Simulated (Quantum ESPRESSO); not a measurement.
# Angle-resolved view of monolayer SnO, strain -4 %, part 4 of 5

How far below the vacuum do the levels of monolayer SnO, strain -4 % lie, and where along the normal do they sit? Spin–orbit coupling is left out of the bands unless a step names it.

Quantum ESPRESSO 7.5; DFT, PBEsol, plane waves, ultrasoft GBRV pseudopotentials, scalar-relativistic.

So far, gap on the k-mesh (eV): step 2 (relaxing the atoms) 2.48; step 3 (self-consistent run) 2.56.

## Step 5: Projected DOS and spectra (continued)

The intensity has structure finer than the step of the table below, so its rows give means over 1 eV, whole bins alone (the curve runs from -21.1 to 1.42 eV). Peaks (eV: height): O K -7.3: 51.1, -4.7: 99.9, -0.5: 87.2; O K, E along x -4.9: 88.6, -2.2: 117; O K, E along y -4.9: 88.3, -2.2: 106; O K, E along z -7.4: 54.8, -4.3: 135, -0.3: 89.9.

Shapes are the site's partial DOS without matrix elements, which overweights lines from ligand s bands. Table of intensity by emission energy less the core level's binding energy, zero at the valence-band maximum; means over each step; values in % of the unpolarised maximum:

| emission energy less the core level's binding energy (eV) | O K | O K, E along x | O K, E along y | O K, E along z |
| --- | --- | --- | --- | --- |
| -20 | 2.04 | 2.13 | 2.12 | 1.87 |
| -19 | 0.875 | 1.00 | 1.01 | 0.608 |
| -18 | 0.838 | 1.09 | 1.15 | 0.274 |
| -17 | 0.828 | 1.07 | 1.17 | 0.247 |
| -16 | 0.481 | 0.576 | 0.620 | 0.248 |
| -15 | 0.326 | 0.349 | 0.352 | 0.276 |
| -14 | 0.353 | 0.365 | 0.360 | 0.334 |
| -13 | 0.436 | 0.448 | 0.437 | 0.425 |
| -12 | 0.583 | 0.599 | 0.580 | 0.571 |
| -11 | 0.857 | 0.889 | 0.851 | 0.831 |
| -10 | 1.51 | 1.62 | 1.52 | 1.40 |
| -9 | 5.36 | 6.63 | 5.69 | 3.76 |
| -8 | 29.7 | 31.9 | 28.8 | 28.6 |
| -7 | 45.2 | 45.6 | 45.6 | 44.3 |
| -6 | 41.6 | 44.1 | 45.1 | 35.5 |
| -5 | 89.6 | 82.5 | 82.9 | 103 |
| -4 | 92.3 | 73.8 | 72.0 | 131 |
| -3 | 89.3 | 85.5 | 80.1 | 102 |
| -2 | 85.0 | 109 | 102 | 43.9 |
| -1 | 73.3 | 84.2 | 95.7 | 40.1 |
| 0 | 56.6 | 48.1 | 59.0 | 62.7 |

The broadened DOS, unweighted empty DOS by E, zero at the valence-band maximum; read off at these points:

E (eV), broadened DOS, unweighted empty DOS (states/eV/cell) and a bar:
```
    -0.93       0.00 
    -0.73       0.00 
    -0.43       0.00 
    -0.23       0.00 
    -0.03       0.00 
     0.27       0.00 
     0.47       0.00 
     0.67       0.00 
     0.87       0.00 
     1.17       0.00 
     1.37       0.00 
     1.57       0.00 
     1.87       0.00 
     2.07       0.04 
     2.27       0.20 ##
     2.57       0.97 #######
     2.77       1.75 #############
     2.97       2.32 ##################
     3.17       2.53 ###################
     3.27       2.52 ###################
     3.47       2.22 #################
     3.67       1.78 ##############
     3.97       1.65 #############
     4.17       1.73 #############
     4.37       1.71 #############
     4.57       1.69 #############
     4.87       1.91 ##############
     5.07       2.18 #################
     5.27       2.82 #####################
     5.57       3.93 ##############################
     5.67       3.95 ##############################
     5.77       3.83 #############################
```

The spectra weight each projected shell by its atomic cross section (Dirac–Hartree–Slater) and angular factor, for unpolarised light with the analyser at 45° from the beam. Broadening, on top of any smearing of the DOS itself: a Gaussian of 0.15 eV and a Lorentzian of 0.05 eV plus 0.03 times the binding energy (full widths). Each atom is damped by exp[−depth/(λ cos θ)], θ = 0° from the normal, λ from the universal curve. Curves are cut 10 eV under the photon energy, above any shell that the free atom's threshold puts out of reach, or at the lower edge of the window: 11.2 eV at 21.2 eV, 21.1 eV at 150 eV, 21.1 eV at 1486.7 eV, 21.1 eV at 2984.3 eV and 21.1 eV at 9251.7 eV. Dipole terms alone, which is rough above 3 keV; no background, satellites or final-state effects.

How the area divides among the shells (%):

| shell | 21.2 eV | 150 eV | 1486.7 eV | 2984.3 eV | 9251.7 eV |
| --- | --- | --- | --- | --- | --- |
| Sn 4d | 0.0 | 36.2 | 91.0 | 87.8 | 69.8 |
| Sn 5s | 0.1 | 2.6 | 2.5 | 5.0 | 18.7 |
| Sn 5p | 5.3 | 1.2 | 1.5 | 2.6 | 6.1 |
| O 2s | 0.0 | 19.4 | 4.0 | 4.1 | 5.2 |
| O 2p | 94.6 | 40.6 | 1.0 | 0.5 | 0.2 |

Cross sections used, in Mb an electron:

| shell | 21.2 eV | 150 eV | 1486.7 eV | 2984.3 eV | 9251.7 eV |
| --- | --- | --- | --- | --- | --- |
| Sn 4d | - | 0.036 | 0.0037 | 4.9e-4 | 1.0e-5 |
| Sn 5s | 0.0091 | 0.020 | 6.1e-4 | 1.7e-4 | 1.8e-5 |
| Sn 5p | 0.64 | 0.0077 | 3.7e-4 | 8.9e-5 | 5.4e-6 |
| O 2s | - | 0.15 | 9.4e-4 | 1.4e-4 | 4.8e-6 |
| O 2p | 2.7 | 0.098 | 6.3e-5 | 4.7e-6 | 5.3e-8 |

## Step 6: Bands by layer

The bands are solved at chosen points on the fixed potential, and their plane-wave coefficients give each state's share by layer.

File bands.in:

```
&control
  calculation = 'bands'
  prefix = 'pes'
  outdir = './tmp'
  pseudo_dir = './pp'
  verbosity = 'high'
/
&system
  ibrav = 0
  nat = 4
  ntyp = 2
  ecutwfc = 40.0
  ecutrho = 200.0
  occupations = 'smearing'
  nbnd = 28
  smearing = 'fd'
  degauss = 0.00147
/
&electrons
  conv_thr = 2.4e-08
  mixing_beta = 0.3
  electron_maxstep = 120
  mixing_mode = 'local-TF'
  diago_full_acc = .true.
/
ATOMIC_SPECIES
Sn 118.7100 sn_pbesol_v1.4.uspp.F.UPF
O 15.9990 o_pbesol_v1.2.uspp.F.UPF
CELL_PARAMETERS angstrom
 3.646686090 -0.000000000 0.000000000
 0.487653100 3.613931550 0.000000000
 0.000000000 0.000000000 17.735519210
ATOMIC_POSITIONS crystal
Sn 0.014738760 0.014738870 0.569801810
O 1.015010520 0.514562320 0.500932290
O 0.514562290 1.015010330 0.500932300
Sn 0.514688430 0.514688480 0.432095540
K_POINTS crystal
46
 0.50000000 0.00000000 0.00000000 1
 0.45833333 0.00000000 0.00000000 1
 0.41666667 0.00000000 0.00000000 1
 0.37500000 0.00000000 0.00000000 1
 0.33333333 0.00000000 0.00000000 1
 0.29166667 0.00000000 0.00000000 1
 ! [... 38 more points ...]
 0.05555556 -0.05555556 0.00000000 1
 0.02777778 -0.02777778 0.00000000 1
```

Command:

```sh
> OMP_NUM_THREADS=1 mpirun -n 4 pw.x -nk 4 -in bands.in > bands.out
```

What it wrote:

```text
[banner, memory and clock lines left out]
Program PWSCF v.7.5 starts

          URL

     Atomic positions and unit cell read from directory:
     ./tmp/pes.save/

     G-vector sticks info

     bravais-lattice index     =            0
     lattice parameter (alat)  =       6.8912  a.u.
     unit-cell volume          =    1577.3164 (a.u.)^3
     number of atoms/cell      =            4
     number of atomic types    =            2
     number of electrons       =        40.00
     number of Kohn-Sham states=           28
     kinetic-energy cutoff     =      40.0000  Ry
     charge density cutoff     =     200.0000  Ry
     Exchange-correlation= SLA  PW   PSX  PSC
                           (   1   4  10   8   0   0   0)

     celldm(1)=   6.891238  celldm(2)=   0.000000  celldm(3)=   0.000000
     celldm(4)=   0.000000  celldm(5)=   0.000000  celldm(6)=   0.000000

     crystal axes: (cart. coord. in units of alat)
               a(1) = (   1.000000  -0.000000   0.000000 )
               a(2) = (   0.133725   0.991018   0.000000 )
               a(3) = (   0.000000   0.000000   4.863462 )

     reciprocal axes: (cart. coord. in units 2 pi/alat)
               b(1) = (  1.000000 -0.134937  0.000000 )
               b(2) = (  0.000000  1.009063 -0.000000 )
               b(3) = ( -0.000000  0.000000  0.205615 )

     PseudoPot. # 1 for Sn read from file:
     ./pp/sn_pbesol_v1.4.uspp.F.UPF
     Pseudo is Ultrasoft + core correction, Zval = 14.0
     Generated by new atomic code, or converted to UPF format
     Using radial grid of  891 points,  6 beta functions with:
                l(1) =   0
                l(2) =   0
                l(3) =   1
                l(4) =   1
                l(5) =   2
                l(6) =   2
     Q(r) pseudized with  8 coefficients,  rinner =    1.350   1.350   1.350
                                                       1.350   1.350

     PseudoPot. # 2 for O  read from file:
     ./pp/o_pbesol_v1.2.uspp.F.UPF
     Pseudo is Ultrasoft + core correction, Zval =  6.0
     Generated by new atomic code, or converted to UPF format
     Using radial grid of  737 points,  5 beta functions with:
                l(1) =   0
                l(2) =   0
                l(3) =   1
                l(4) =   1
                l(5) =   2
     Q(r) pseudized with  8 coefficients,  rinner =    0.900   0.900   0.900
                                                       0.900   0.900

     atomic species   valence    mass     pseudopotential
     Sn               14.00   118.71000     Sn( 1.00)
     O                 6.00    15.99900     O ( 1.00)

     No symmetry found

                                    s                        frac. trans.

      isym =  1     identity

 cryst.   s( 1) = (     1          0          0      )
                  (     0          1          0      )
                  (     0          0          1      )

 cart.    s( 1) = (  1.0000000 -0.0000000  0.0000000 )
                  (  0.0000000  1.0000000  0.0000000 )
                  (  0.0000000  0.0000000  1.0000000 )

   Cartesian axes

     site n.     atom                  positions (alat units)
         1        Sn     tau(   1) = (   0.0167097   0.0146065   2.7712094  )
         2        O      tau(   2) = (   1.0838204   0.5099405   2.4362652  )
         3        O      tau(   3) = (   0.6502945   1.0058935   2.4362652  )
         4        Sn     tau(   4) = (   0.5835151   0.5100655   2.1014802  )

   Crystallographic axes

     site n.     atom                  positions (cryst. coord.)
         1        Sn     tau(   1) = (  0.0147388  0.0147389  0.5698018  )
         2        O      tau(   2) = (  1.0150105  0.5145623  0.5009323  )
         3        O      tau(   3) = (  0.5145623  1.0150103  0.5009323  )
         4        Sn     tau(   4) = (  0.5146884  0.5146885  0.4320955  )

     number of k points=    46  Fermi-Dirac smearing, width (Ry)=  0.0015
                       cart. coord. in units 2pi/alat
        k(    1) = (   0.5000000  -0.0674685   0.0000000), wk =   0.0434783
        k(    2) = (   0.4583333  -0.0618461   0.0000000), wk =   0.0434783
        k(    3) = (   0.4166667  -0.0562238   0.0000000), wk =   0.0434783
        k(    4) = (   0.3750000  -0.0506014   0.0000000), wk =   0.0434783
        k(    5) = (   0.3333333  -0.0449790   0.0000000), wk =   0.0434783
        k(    6) = (   0.2916667  -0.0393566   0.0000000), wk =   0.0434783
        k(    7) = (   0.2500000  -0.0337343   0.0000000), wk =   0.0434783
        k(    8) = (   0.2083333  -0.0281119   0.0000000), wk =   0.0434783
        k(    9) = (   0.1666667  -0.0224895   0.0000000), wk =   0.0434783
        k(   10) = (   0.1250000  -0.0168671   0.0000000), wk =   0.0434783
        k(   11) = (   0.0833333  -0.0112447   0.0000000), wk =   0.0434783
        k(   12) = (   0.0416667  -0.0056224   0.0000000), wk =   0.0434783
        k(   13) = (   0.0000000   0.0000000   0.0000000), wk =   0.0434783
        k(   14) = (   0.0312500   0.0273165   0.0000000), wk =   0.0434783
        k(   15) = (   0.0625000   0.0546329   0.0000000), wk =   0.0434783
        k(   16) = (   0.0937500   0.0819494   0.0000000), wk =   0.0434783
[...]
cryst. coord.
[...]
k(   39) = (   0.2222222  -0.2222222   0.0000000), wk =   0.0434783
        k(   40) = (   0.1944444  -0.1944444   0.0000000), wk =   0.0434783
        k(   41) = (   0.1666667  -0.1666667   0.0000000), wk =   0.0434783
        k(   42) = (   0.1388889  -0.1388889   0.0000000), wk =   0.0434783
        k(   43) = (   0.1111111  -0.1111111   0.0000000), wk =   0.0434783
        k(   44) = (   0.0833333  -0.0833333   0.0000000), wk =   0.0434783
        k(   45) = (   0.0555556  -0.0555556   0.0000000), wk =   0.0434783
        k(   46) = (   0.0277778  -0.0277778   0.0000000), wk =   0.0434783

     Dense  grid:    75425 G-vectors     FFT dimensions: (  32,  32, 160)

     Smooth grid:    53857 G-vectors     FFT dimensions: (  27,  27, 135)

     Dynamical RAM for                 wfc:       2.88 MB

     Dynamical RAM for     wfc (w. buffer):       2.88 MB

     Dynamical RAM for           str. fact:       2.30 MB

     Dynamical RAM for           local pot:       0.00 MB

     Dynamical RAM for          nlocal pot:       6.37 MB

     Dynamical RAM for                qrad:       2.27 MB

     Dynamical RAM for          rho,v,vnew:       7.20 MB

     Dynamical RAM for           G-vectors:       4.73 MB

     Dynamical RAM for          h,s,v(r/c):       0.14 MB

     Dynamical RAM for          <psi|beta>:       0.03 MB

     Dynamical RAM for                 psi:       5.76 MB

     Dynamical RAM for                hpsi:       5.76 MB

     Dynamical RAM for                spsi:       5.76 MB

     Dynamical RAM for      wfcinit/wfcrot:       5.78 MB

     Dynamical RAM for           addusdens:      54.95 MB

     The potential is recalculated from file :
     ./tmp/pes.save/charge-density

     negative rho (up, down):  2.325E-04 0.000E+00
     Starting wfcs are   26 randomized atomic wfcs +    2 random wfcs

     Band Structure Calculation
     Davidson diagonalization with overlap

     Computing kpt #:     1  of    12 on this pool

     Computing kpt #:     2  of    12 on this pool

     Computing kpt #:     3  of    12 on this pool

     Computing kpt #:     4  of    12 on this pool

     Computing kpt #:     5  of    12 on this pool

     Computing kpt #:     6  of    12 on this pool

     Computing kpt #:     7  of    12 on this pool

     Computing kpt #:     8  of    12 on this pool

     Computing kpt #:     9  of    12 on this pool

     Computing kpt #:    10  of    12 on this pool

     Computing kpt #:    11  of    12 on this pool

     Computing kpt #:    12  of    12 on this pool

     ethr =  6.00E-11,  avg # of iterations = 55.0

     End of band structure calculation

          k = 0.5000-0.0675 0.0000 (  6736 PWs)   bands (ev):

   -21.8281 -21.8270 -21.4260 -21.4256 -21.4029 -21.4013 -21.3222 -21.3212
   -21.2659 -21.2637 -18.6453 -18.6384  -7.5690  -7.5601  -5.4071  -5.4041
    -4.4948  -4.4853  -1.9288  -1.9248   1.6140   1.6185   5.0886   5.0944
     6.2353   6.2391   6.6426   6.6452

          k = 0.4583-0.0618 0.0000 (  6730 PWs)   bands (ev):

   -21.8437 -21.8067 -21.4284 -21.4231 -21.4033 -21.4011 -21.3249 -21.3186
   -21.2680 -21.2635 -18.8539 -18.4337  -7.7989  -7.3095  -5.5983  -5.1947
    -4.7425  -4.2386  -2.1285  -1.7462   1.6382   1.6763   4.9265   5.1132
     6.1348   6.2633   6.3346   6.6806

          k = 0.4167-0.0562 0.0000 (  6747 PWs)   bands (ev):

   -21.8560 -21.7805 -21.4309 -21.4208 -21.4041 -21.4006 -21.3282 -21.3157
   -21.2725 -21.2644 -19.0664 -18.2329  -8.0103  -7.0375  -5.7679  -4.9880
    -4.9717  -4.0005  -2.3258  -1.6055   1.7310   1.8270   4.6618   5.0016
     5.9817   5.9917   6.1607   6.6488

          k = 0.3750-0.0506 0.0000 (  6734 PWs)   bands (ev):

   -21.8650 -21.7487 -21.4332 -21.4201 -21.4043 -21.3996 -21.3315 -21.3131
   -21.2785 -21.2666 -19.2763 -18.0429  -8.1976  -6.7541  -5.9109  -5.2204
    -4.7436  -3.7962  -2.4863  -1.5138   1.8851   2.0680   4.3464   4.8116
     5.6358   5.8251   5.9445   6.6558

          k = 0.3333-0.0450 0.0000 (  6713 PWs)   bands (ev):

   -21.8717 -21.7109 -21.4354 -21.4226 -21.4023 -21.3980 -21.3348 -21.3107
   -21.2855 -21.2696 -19.4805 -17.8669  -8.3609  -6.4663  -6.0255  -5.4349
    -4.5181  -3.6582  -2.5681  -1.4692   2.0942   2.3835   4.0112   4.5970
     5.3079   5.6489   5.6697   6.6655

          k = 0.2917-0.0394 0.0000 (  6725 PWs)   bands (ev):

   -21.8767 -21.6675 -21.4376 -21.4282 -21.3984 -21.3956 -21.3382 -21.3085
[...]
5.0059   5.3742   5.4741   6.4120

          k = 0.2500-0.0337 0.0000 (  6716 PWs)   bands (ev):

[...]
4.7354   5.0891   5.3096   6.1466

          k = 0.2083-0.0281 0.0000 (  6722 PWs)   bands (ev):

[...]
4.5031   4.8495   5.1642   5.9076

          k = 0.1667-0.0225 0.0000 (  6711 PWs)   bands (ev):

[...]
4.5705   4.9862   5.0465   5.7032

          k = 0.1250-0.0169 0.0000 (  6704 PWs)   bands (ev):

[...]
4.4191   4.9677   5.4857   5.5383

          k = 0.0833-0.0112 0.0000 (  6709 PWs)   bands (ev):

[...]
4.3035   4.9450   5.4153   5.9777

          k = 0.0417-0.0056 0.0000 (  6711 PWs)   bands (ev):

[...]
4.2781   4.9848   5.3348   6.3002

          k = 0.0000 0.0000 0.0000 (  6709 PWs)   bands (ev):

[...]
4.3357   5.0216   5.3038   6.3012

          k = 0.0312 0.0273 0.0000 (  6731 PWs)   bands (ev):

[...]
4.3401   4.9330   5.3372   6.3074

          k = 0.0625 0.0546 0.0000 (  6697 PWs)   bands (ev):

[...]
4.3523   4.7099   5.4211   6.0610

          k = 0.0938 0.0819 0.0000 (  6713 PWs)   bands (ev):

[...]
4.4157   4.4170   5.5491   5.7244

          k = 0.1250 0.1093 0.0000 (  6699 PWs)   bands (ev):

[...]
k = 0.1562 0.1366 0.0000 (  6723 PWs)   bands (ev):

[...]
k = 0.1875 0.1639 0.0000 (  6719 PWs)   bands (ev):

[...]
k = 0.2188 0.1912 0.0000 (  6721 PWs)   bands (ev):

[...]
k = 0.2500 0.2185 0.0000 (  6732 PWs)   bands (ev):

[...]
k = 0.2812 0.2458 0.0000 (  6740 PWs)   bands (ev):

[...]
k = 0.3125 0.2732 0.0000 (  6736 PWs)   bands (ev):

[...]
k = 0.3438 0.3005 0.0000 (  6774 PWs)   bands (ev):

[...]
k = 0.3750 0.3278 0.0000 (  6768 PWs)   bands (ev):

[...]
k = 0.4062 0.3551 0.0000 (  6758 PWs)   bands (ev):

[...]
k = 0.4375 0.3824 0.0000 (  6742 PWs)   bands (ev):

[...]
k = 0.4688 0.4097 0.0000 (  6746 PWs)   bands (ev):

[...]
k = 0.5000 0.4371 0.0000 (  6752 PWs)   bands (ev):

[...]
k = 0.4722-0.5402 0.0000 (  6764 PWs)   bands (ev):

[...]
k = 0.4444-0.5084 0.0000 (  6764 PWs)   bands (ev):

[...]
k = 0.4167-0.4767 0.0000 (  6771 PWs)   bands (ev):

[...]
k = 0.3889-0.4449 0.0000 (  6777 PWs)   bands (ev):

[...]
k = 0.2222-0.2542 0.0000 (  6753 PWs)   bands (ev):

[...]
4.4955   5.1179   5.2739   5.9270

          k = 0.1944-0.2224 0.0000 (  6757 PWs)   bands (ev):

[...]
4.6128   4.9724   4.9925   5.6361

          k = 0.1667-0.1907 0.0000 (  6731 PWs)   bands (ev):

[...]
4.7079   4.7207   4.9035   5.4565

          k = 0.1389-0.1589 0.0000 (  6707 PWs)   bands (ev):

[...]
4.7579   4.8145   5.1354   5.4838

          k = 0.1111-0.1271 0.0000 (  6707 PWs)   bands (ev):

[...]
4.5780   4.8917   5.5987   5.6665

          k = 0.0833-0.0953 0.0000 (  6717 PWs)   bands (ev):

[...]
-21.3025 -21.2894 -20.3325 -17.2835  -8.8667  -6.2193  -6.1428  -5.1938
    -3.8561  -3.4522  -2.1268  -1.5697   2.3987   2.8610   3.6025   4.1504
     4.4203   4.9504   5.5293   5.9088

          k = 0.0556-0.0636 0.0000 (  6695 PWs)   bands (ev):

   -21.8937 -21.4810 -21.4432 -21.4075 -21.3683 -21.3670 -21.3396 -21.3184
   -21.3031 -21.2907 -20.4355 -17.2241  -8.9008  -6.3060  -6.1088  -5.1989
    -3.7637  -3.4670  -1.8894  -1.6068   2.2266   2.6953   3.9293   4.0711
     4.3042   4.9908   5.4113   6.1467

          k = 0.0278-0.0318 0.0000 (  6711 PWs)   bands (ev):

   -21.8932 -21.4833 -21.4445 -21.4029 -21.3692 -21.3654 -21.3198 -21.3097
   -21.3034 -21.2918 -20.5033 -17.1871  -8.9232  -6.4059  -6.0352  -5.2069
    -3.7142  -3.4675  -1.7273  -1.6299   2.1128   2.5850   3.9587   4.2341
     4.2396   5.0141   5.3329   6.3056

     XML data file, pseudopotentials, collected wavefunctions

                                        0.00s GPU  (     780 calls)
```

The job ended after 34 s (4 MPI ranks of Arm Neoverse V2, shared host).

A(k,E), total over k along the path and E. Zero: valence-band maximum.

Values in eV⁻¹, 12 rows by 16 columns, each cell a mean:
```
1.46 1.65 2.79 2.14 2.36 2.77 2.43 1.47 1.00 1.67 0.63 0.49 1.33 2.76 2.48 2.13
0.11 0.77 1.33 1.60 1.40 1.60 2.42 1.52 1.16 1.21 1.52 1.52 1.81 1.95 1.37 1.59
0.21 1.20 1.60 1.52 1.43 1.29 0.69 1.14 0.91 0.50 0.33 0.80 0.65 0.83 1.66 1.41
1.52 0.58 0.11 0.27 0.37 0.11 0.09 0.27 0.91 1.32 1.49 1.02 0.83 0.44 0.14 0.39
0.11 0.07 0.06 0.07 0.08 0.07 0.07 0.07 0.10 0.13 0.13 0.16 0.13 0.07 0.07 0.08
0.11 0.16 0.15 0.15 0.17 0.19 0.22 0.27 0.36 0.45 0.29 0.30 0.39 0.24 0.15 0.15
1.35 0.89 1.22 1.57 1.58 1.56 1.53 1.56 1.96 1.75 1.83 1.12 0.63 0.74 1.09 1.58
0.42 0.89 0.62 0.37 0.37 0.25 0.51 0.90 1.08 1.34 1.41 2.06 1.75 1.38 0.92 0.41
0.80 1.14 1.57 1.52 1.50 1.58 1.15 0.89 0.25 0.12 0.12 0.17 0.84 0.79 1.42 1.48
1.98 1.15 0.45 0.84 0.84 0.56 1.07 0.87 0.82 0.79 0.63 0.36 0.86 1.61 0.97 0.88
0.82 1.68 2.16 1.62 1.53 1.55 0.34 0.35 0.83 0.92 1.09 1.38 1.02 0.97 1.54 1.57
0.99 0.44 0.19 0.27 0.35 0.65 1.39 0.58 0.14 0.08 0.07 0.36 0.84 0.62 0.26 0.28
```
Columns: k along the path (Å⁻¹) from 0 to 3.32 (not evenly spaced); rows upwards: E (eV) from -6.33 to 6.46.

A(k,E), top over k along the path and E. Zero: valence-band maximum.

Values in eV⁻¹, 12 rows by 16 columns, each cell a mean:
```
0.40 0.38 0.69 0.63 0.74 0.76 0.67 0.52 0.40 0.69 0.26 0.16 0.44 0.82 0.68 0.65
0.03 0.22 0.38 0.37 0.26 0.44 0.82 0.59 0.47 0.49 0.61 0.61 0.70 0.64 0.36 0.33
0.08 0.46 0.49 0.33 0.30 0.32 0.26 0.46 0.36 0.20 0.13 0.33 0.26 0.29 0.45 0.29
0.59 0.22 0.03 0.06 0.09 0.03 0.03 0.11 0.37 0.54 0.61 0.41 0.32 0.17 0.04 0.09
0.04 0.02 0.02 0.02 0.02 0.01 0.02 0.02 0.03 0.04 0.04 0.06 0.05 0.02 0.02 0.02
0.04 0.05 0.04 0.03 0.03 0.03 0.04 0.03 0.04 0.05 0.06 0.10 0.13 0.08 0.04 0.03
0.46 0.28 0.28 0.28 0.27 0.27 0.27 0.31 0.52 0.45 0.42 0.29 0.20 0.23 0.27 0.27
0.13 0.20 0.07 0.04 0.04 0.04 0.16 0.32 0.16 0.22 0.24 0.31 0.30 0.21 0.08 0.04
0.05 0.14 0.22 0.12 0.11 0.26 0.23 0.06 0.02 0.02 0.02 0.02 0.06 0.07 0.09 0.08
0.15 0.10 0.08 0.26 0.27 0.07 0.08 0.11 0.12 0.12 0.10 0.06 0.11 0.18 0.28 0.30
0.09 0.19 0.25 0.14 0.13 0.21 0.04 0.05 0.14 0.15 0.17 0.23 0.16 0.16 0.13 0.12
0.17 0.07 0.02 0.02 0.02 0.05 0.16 0.09 0.02 0.01 0.01 0.04 0.12 0.08 0.02 0.02
```
Columns: k along the path (Å⁻¹) from 0 to 3.32 (not evenly spaced); rows upwards: E (eV) from -6.33 to 6.46.

[end of part 4 of 5]

[Logs are printed without paths, hosts, clocks, repeated set-up lines and the standing remarks that a program may print on its own settings, such as how far it seeks lower states.]

[Hosts, paths, dates, database ids (printed as entryN), source tags and the programs' standing remarks are cut or masked in the printed files.]

[Maps of the electrostatic potential energy from the unnamed code leave out the sawtooth potential of an applied field or a dipole correction, so their vacuum need not be flat; work functions include it.]
